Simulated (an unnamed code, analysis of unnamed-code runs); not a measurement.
# Li_Mg (−1) in a 54-atom cell of MgO (Fm-3m), part 2 of 2

How does the lattice of MgO (Fm-3m) respond to Li_Mg at charge −1, and which states lie at the filling edge? The model is a cell of 54 host atoms with 1 Mg taken out and 1 Li put in.

unnamed code; plane-wave PAW DFT, PBEsol; relaxation and single points of a defect supercell at fixed charge in a uniform background.

So far: The structure; Relaxation, PBEsol.

### Step 3. Single point

Level of this step: plane-wave PAW DFT, PBEsol; single point of a charged defect supercell on the structure relaxed with PBEsol; PAW set soft_1 (unnamed code).

The relaxed structure is kept and the sampling changed to a 2×2×2 shifted mesh. This run also reports how far each state near the gap is spread.

The sampling is now a 2×2×2 shifted mesh.

The input, qm1.point/input.yaml:

```yaml
crystal:
  checkpoint: "../qm1.relax_smeared.run"
  host: checkpoint
total_charge: -1
basis:
  ecutwfc: 420
  xc_grid: 2
hamiltonian:
  xc: pbesol
  pseudopotentials: { kind: paw, paw: { folder: soft_1 }, xc_functional: pbe }
kpoints:
  mp_grid: { grid: [2, 2, 2], shift: [0.5, 0.5, 0.5] }
scf:
  occupations: { method: fermi_dirac, width: 0.01 }
  max_iter: 100
output:
  forces: true
  eigenvalues: true
  charged_corrections:
    epsilon: 3.24
    static_epsilon: 10.37
    defect_position: [0.666667, 0.666667, 0.333333]
  eigenstates: { localisation: true }
  populations: true
  band_densities: [{ bands: [v1, v1] }, { bands: [c1, c1] }]
  write_density: true
  write_potential: true
  volumetric_format: npy
checkpoint:
  read: "../qm1.relax_smeared.run"
  write: "../qm1.point.run"
  compress: false
  write_wavefunctions: false
  write_every: 100000
```

Launch:

```
dft run input.yaml --threads 4 --pin off --max-ram 7536MiB --backend cpu --events-out ev --progress --plain --runs-dir out
```

Numbers of over 12 decimals in the logs are rounded to 6 here.

The log of the run:

```text
[...]
Warning: at least one further symmetry operation maps every atom of the structure, as the run holds it, onto an atom to within 3.23e-5 (fractional), and is not used: no operation is sought that the atoms, as the run holds them, miss by more than 2.00e-5, [...]
crystal.checkpoint: the structure is that of <dir>, a `relax` run, at its step 4: its result, under pbesol at a charge of -1 e; 54 atoms read, 0 with a starting moment; crystal.structure_sha256 for this input is
[...]
Crystal: 54 atoms, lattice volume = 505.423 Å³
Basis set: ecut = 420 eV, 9841 PW (Γ), exchange–correlation on 120×120×120 points (8 copies of the dense FFT grid, shifted against one another)
Bands: 267, of which v1, the nominal top of the filled ones, is band 213 counted from 1 (212 counted from 0)
Symmetry: 1 space group operations
[...]
k-points: 4 of 8 (time reversal used)
[...]
iter 1 solved again at ethr=2.75e-5 eV; its pass at ethr=3.10e-3 eV (dr2=1.17e-1 eV) is discarded
[...]
SCF iter   6: F=-65128.427499 eV  HF=-65128.427499 eV  |F-HF|=1.97e-8  |Δ(HF+E_count)|=   6.96e-7  Δρ=3.62e-6  dr2=2.36e-8  ethr=2.35e-11  ⟨swp⟩=10.5  Hψ=7336  notcnv=0
SCF 1 converged in 6 iterations: F = -65128.427499 eV  dr2 = 2.36e-8
[...]
SCF converged after 6 iterations
Free energy (F): -65128.427499 eV
[...]
Internal energy: -65128.427499 eV  (E = F + TS)
E sigma→0 (E₀):  -65128.427499 eV
Fermi energy:    10.276883 eV
[...]
--- Forces (eV/Å), atoms counted from 1 ---
  atom   1  Mg    -0.00005337     0.00046181     0.00998364
  atom   2  O      0.00052013     0.00076016     0.00023942
  [... 25 atoms left out ...]
  atom  28  O     -0.00037202     0.00039622     0.04914271
  [... 3 atoms left out ...]
  atom  32  O      0.00021376     0.04956669    -0.00005076
  atom  33  Mg    -0.00000629    -0.00307431    -0.00303686
  atom  34  O     -0.04925713     0.00016704     0.00005564
  [... 9 atoms left out ...]
  atom  44  O      0.05021262     0.00038869     0.00001885
  atom  45  Mg    -0.00354201     0.00021612    -0.00294075
  atom  46  O     -0.00023677    -0.04958127     0.00039160
  [... 2 atoms left out ...]
  atom  49  Mg    -0.00245293    -0.00295648    -0.00001214
  atom  50  O     -0.00014227     0.00035306    -0.04960873
  atom  51  Li    -0.00064555    -0.00031400    -0.00029910
  [... 3 atoms left out ...]
  max |Σ_I F_I| component: 6.45e-6 eV/Å
--- Charged-cell corrections in eV (Makov–Payne, q = -1.000 e, ε = 3.240 of the electrons, 10.370 with the ions) ---
[...]
E_corr1          = +0.805746  (monopole, q²α_M/2εL)
  F Makov-Payne    = n/a  (the rows are of the electrons' constant alone; dft place-levels tells what screens the charge)
[...]
--- Band table (eV) ---
[...]
[... further k-points left out ...]
--- Löwdin populations: 54 sites ---
  site symbol       q [e]
     0     Mg      8.4766
     1      O      7.3828
  [... 25 atoms left out ...]
    27      O      7.3762
  [... 3 atoms left out ...]
    31      O      7.3762
    32     Mg      8.4702
    33      O      7.3762
  [... 9 atoms left out ...]
    43      O      7.3762
    44     Mg      8.4702
    45      O      7.3762
  [... 2 atoms left out ...]
    48     Mg      8.4702
    49      O      7.3762
    50     Li      2.3460
  [... 3 atoms left out ...]
  spilling = 0.009509 (of n_electrons = 426.000000)
--- Band densities, each state counted as filled ---
  window                                       electrons  max residual (eV)  cut levels
  bands: [v1, v1]                               2.000000             1.0e-9           1
  bands: [c1, c1]                               2.000000             5.0e-4           0
```

It took 38 s on 4 threads of Arm Neoverse V1, shared host; peak memory 2.6 GiB; 2.4 min of CPU time.

Reading the cycles: dr2 is the Hartree energy of the density residual (eV), the measure of convergence; HF is the Harris–Foulkes estimate of the energy, which meets the free energy F at convergence.

Under PBEsol at a 2×2×2 shifted mesh the largest force component on this structure is 0.05 eV/Å.

From eigenstates.tsv, first k-point; energies on the run's zero. The participation number counts the atoms that a state is spread over, of 54; bands count from 0.

| spin | band | energy (eV) | occupation | participation | largest share on | share |
| --- | --- | --- | --- | --- | --- | --- |
| both | 207 | 7.311 | 2.00 | 24.0 | O38 | 0.07 |
| both | 208 | 7.311 | 2.00 | 24.0 | O10 | 0.07 |
| both | 209 | 7.520 | 2.00 | 11.9 | O28 | 0.16 |
| both | 210 | 7.520 | 2.00 | 11.9 | O32 | 0.17 |
| both | 211 | 7.713 | 2.00 | 26.1 | O28 | 0.06 |
| both | 212 | 7.713 | 2.00 | 26.1 | O44 | 0.07 |
| both | 213 | 12.834 | 0.00 | 53.3 | O6 | 0.02 |
| both | 214 | 14.706 | 0.00 | 52.8 | O8 | 0.02 |
| both | 215 | 15.402 | 0.00 | 50.5 | O22 | 0.03 |
| both | 216 | 15.402 | 0.00 | 50.5 | O36 | 0.03 |
| both | 217 | 15.411 | 0.00 | 49.8 | O6 | 0.03 |

Under PBEsol at the first k-point of a 2×2×2 shifted mesh, the highest filled state is spread over 26 of 54 atoms, and the lowest empty one, 5.12 eV above it, is spread over 53 of 54 atoms.

Löwdin populations of the atoms near the centre, and their excess over far atoms of the same element, which can also hold differences between inequivalent host sites (the log counts sites from 0):

```csv
atom,distance from the centre (Å),electrons,excess
Li51,0.00,2.346,-
O32,2.16,7.376,-0.006
O44,2.16,7.376,-0.006
O28,2.16,7.376,-0.006
O50,2.16,7.376,-0.006
O34,2.16,7.376,-0.006
O46,2.16,7.376,-0.006
Mg49,2.94,8.470,-0.005
```

Smooth density of the highest filled band in the ac plane at fractional y = 0.667, through the centre, with atoms of Mg and Li within 0.45 Å of it.

Values in units of 1e-3 Å⁻³, 13 rows by 16 columns, each cell a mean:
```
0.0 0.2 0.4 0.4 0.2 0.1 0.0 0.1 0.4 0.3 0.2 0.1 0.1 0.3 0.3 0.1
0.2 0.3 0.2 0.5 0.5 0.1 0.2 0.1 0.3 0.5 0.2 0.2 0.2 0.2 0.5 0.3
0.2 0.5 0.3 0.2 0.3 0.2 0.4 0.5 0.2 0.2 0.1 0.3 0.5 0.2 0.1 0.2
0.1 0.3 0.4 0.3 0.1 0.1 0.2 0.3 0.2 0.1 0.1 0.2 0.4 0.3 0.1 0.0
0.1 0.1 0.2 0.2 0.1 0.2 0.1 0.3 0.5 0.4 0.2 0.2 0.1 0.2 0.2 0.1
0.1 0.1 0.2 0.5 0.3 0.1 0.3 0.5 1.5 1.8 0.7 0.4 0.2 0.3 0.6 0.2
0.2 0.4 0.2 0.2 0.3 0.2 1.1 1.3 1.1 1.6 1.0 1.4 1.5 0.4 0.3 0.2
0.1 0.5 0.4 0.2 0.1 0.2 0.9 1.9 1.4 0.7 0.6 1.0 2.2 1.4 0.3 0.1
0.3 0.1 0.1 0.1 0.1 0.3 0.3 0.8 1.0 0.6 0.3 0.4 0.7 1.0 0.6 0.2
0.1 0.1 0.2 0.4 0.4 0.1 0.1 0.6 1.9 1.9 0.6 0.7 0.8 1.7 1.7 0.6
0.2 0.3 0.1 0.3 0.4 0.1 0.3 0.2 0.7 1.8 1.1 1.2 1.4 1.0 1.4 0.8
0.1 0.5 0.4 0.1 0.1 0.1 0.4 0.6 0.2 0.3 0.5 1.0 2.0 1.1 0.4 0.3
0.2 0.2 0.2 0.1 0.1 0.1 0.1 0.2 0.1 0.1 0.2 0.2 0.5 0.5 0.2 0.2
```
Columns run along a (8.9 Å), rows up along c (8.9 Å). Atoms in or near the plane, at fractional coordinates: Mg at (0.00, 0.00), Mg at (0.00, 0.33), Mg at (0.00, 0.67), Mg at (0.33, 0.00), Mg at (0.34, 0.33), Mg at (0.34, 0.66), Mg at (0.67, 0.00), Li at (0.67, 0.33), Mg at (0.67, 0.66).

Smooth density of the lowest empty band in the ac plane at fractional y = 0.667, through the centre, with atoms of Mg and Li within 0.45 Å of it.

Ten steps, logarithmic in the rise over the least value, from '_' (0.89 × 1e-3 Å⁻³) to '@' (5.55 × 1e-3 Å⁻³), each cell a mean:
```
%%##%%@@@@@@@@%%%%%%##@@@@%%@@%%%%%%##%%%%%%%%%%##
%%%%@@@@@@%%@@@@%%##%%@@@@%%%%@@%%%%%%%%@@%%%%%%%%
@@@@@@@@@@%%%%@@@@@@@@@@@@%%%%%%@@@@@@@@@@%%%%%%@@
@@@@@@@@@@@@@@@@@@@@@@@@@@@@@@@@@@@@@@@@@@@@%%%%@@
@@@@%%@@@@@@@@@@@@@@%%%%@@@@@@@@@@@@%%%%@@@@@@@@@@
%%@@%%%%@@@@@@%%%%@@%%%%%%@@@@%%%%@@@@%%%%@@@@%%%%
%%%%@@@@@@@@%%######%%%%%%%%%%####%%%%@@%%@@%%##%%
@@%%%%@@@@@@%%%%@@%%##%%%%%%%%##@@%%##@@@@@@@@##@@
@@%%%%@@@@@@%%##%%@@##%%%%%%%%##%%%%##%%@@%%%%%%##
####%%@@%%%%%%%%######%%%%%%%%%%######%%%%%%%%%%%%
@@@@@@@@@@%%%%%%%%%%%%%%%%######%%%%%%%%@@%%%%%%%%
@@@@@@@@@@@@%%%%%%%%%%%%%%##########%%%%%%%%%%%%%%
@@%%%%%%@@@@@@%%%%%%%%########****######%%%%@@%%%%
%%@@%%%%@@@@%%%%%%%%%%######**++++****####%%%%%%%%
##%%@@%%@@@@%%######%%####**++--++__++**##%%%%**##
@@##%%@@@@@@%%%%@@%%##%%####++::%%##__**##%%%%##@@
%%##%%@@@@@@@@%%%%%%**%%%%##**::==##--++####%%####
####%%@@@@%%%%%%%%####%%%%##****==::==**######%%%%
%%%%@@@@@@%%%%%%@@%%%%%%%%%%####******########%%%%
%%%%%%@@@@@@%%%%@@%%%%%%%%%%%%############%%%%%%%%
%%%%%%%%@@@@@@@@@@%%%%%%%%@@%%%%%%########%%%%%%%%
%%%%%%%%@@@@%%%%%%%%%%%%%%%%%%####%%%%##%%%%%%####
##%%%%%%@@@@%%##%%##%%%%%%%%%%**%%####%%%%%%%%##%%
@@##%%@@@@@@%%%%@@%%%%@@@@@@%%##@@@@##%%%%%%%%##@@
```
Columns run along a (8.9 Å), rows up along c (8.9 Å). Atoms in or near the plane, at fractional coordinates: Mg at (0.00, 0.00), Mg at (0.00, 0.33), Mg at (0.00, 0.67), Mg at (0.33, 0.00), Mg at (0.34, 0.33), Mg at (0.34, 0.66), Mg at (0.67, 0.00), Li at (0.67, 0.33), Mg at (0.67, 0.66).

Valence density in the ac plane at fractional y = 0.667, through the centre, with atoms of Mg and Li within 0.45 Å of it. It is the smooth field of the valence electrons, not physical close to the nuclei.

Values in e/Å³, 13 rows by 16 columns, each cell a mean:
```
 9  1  0  0  1  9  4  0  0  0  4  7  0  0  0  2
 0  0  0  0  0  0  0  0  0  0  0  0  0  0  0  0
 0  0  0  0  0  0  0  0  0  0  0  0  0  0  0  0
 5  0  0  0  3  7  1  0  0  1  8  2  0  0  0  7
16  2  0  0  2 17  7  0  0  1 13 11  0  0  0  6
 1  0  0  0  0  1  1  0  0  0  0  1  0  0  0  0
 0  0  0  0  0  0  0  0  0  0  0  0  0  0  0  0
 1  0  0  0  2  3  0  0  0  0  1  0  0  0  0  3
16  1  0  0  3 20  6  0  0  0  5  3  0  0  0 12
 4  1  0  0  0  2  2  0  0  0  0  1  0  0  0  1
 0  0  0  0  0  0  0  0  0  0  0  0  0  0  0  0
 0  0  0  0  1  0  0  0  0  0  1  0  0  0  0  1
12  1  0  0  5 16  2  0  0  2 16  7  0  0  1 12
```
Columns run along a (8.9 Å), rows up along c (8.9 Å). Atoms in or near the plane, at fractional coordinates: Mg at (0.00, 0.00), Mg at (0.00, 0.33), Mg at (0.00, 0.67), Mg at (0.33, 0.00), Mg at (0.34, 0.33), Mg at (0.34, 0.66), Mg at (0.67, 0.00), Li at (0.67, 0.33), Mg at (0.67, 0.66).

From the caveats of place-levels on the PBEsol run of this state at a 2×2×2 shifted mesh, each cut to its opening words:

- charge −1: it parts from the run at its places by a charge that spreads by about 2.7 Å along one vector (1.3 Å or more is wide), by its potential at epsilon 3.24, taken [...]
- charge −1: its alignment with the host at atomic sites is doubtful: the cell is too small to show whether the defect's potential has decayed: take a larger one

### Step 4. What came out

```yaml
charge: −1
total_moment: none, the run has no spin polarisation
energy_gained_in_the_first_finished_relaxation_of_this_state_as_set_up: 0.98 eV, from the randomly displaced start
largest_displacement_from_the_ideal_sites: 0.05 Å
neighbours_of_li51: O 2.16, O 2.16, O 2.16, O 2.16, O 2.16, O 2.16 Å
move_of_li51_off_its_site: 0.00 Å
highest_filled_state_at_the_first_k_point: spread over 26 of 54 atoms
lowest_empty_state_at_the_first_k_point: 5.12 eV above it, spread over 53 of 54 atoms
```

At charge −1 the cell relaxes by 0.98 eV from its start (a figure that depends in part on that start) in its first finished relaxation; after the last one (PBEsol) atoms stand up to 0.05 Å from the ideal sites; at the first k-point the highest filled state is spread over 26 of 54 atoms and the lowest empty one lies 5.12 eV above it. place-levels (PBEsol) holds charge −1 at 0 μB. The energy fell by 0.985 eV from the randomly displaced start; against the sites as typed, O44 ends farthest off, by 0.05 Å, once the mean shift is taken out. Against a neutral run at the same places, place-levels reads the difference in charge as wide (2.66 Å where it is widest against the cell, wide from 1.26 Å); the carrier so read can be that of either run. Keep in mind: the images are only 8.9 Å apart; PBEsol makes the gap too small and tends to spread out bound carriers.

[Logs are printed without paths, hosts, clocks, repeated set-up lines and the standing remarks that a program may print on its own settings, such as how far it seeks lower states.]

[Hosts, paths, dates, database ids (printed as entryN), source tags and the programs' standing remarks are cut or masked in the printed files.]

[A defect's name tells the site on which it was built; relaxed atoms can leave that site.]

[For some hosts the program warned that the k-mesh of the response run may be too coarse for force constants and the static dielectric constant; such warnings are not shown here.]
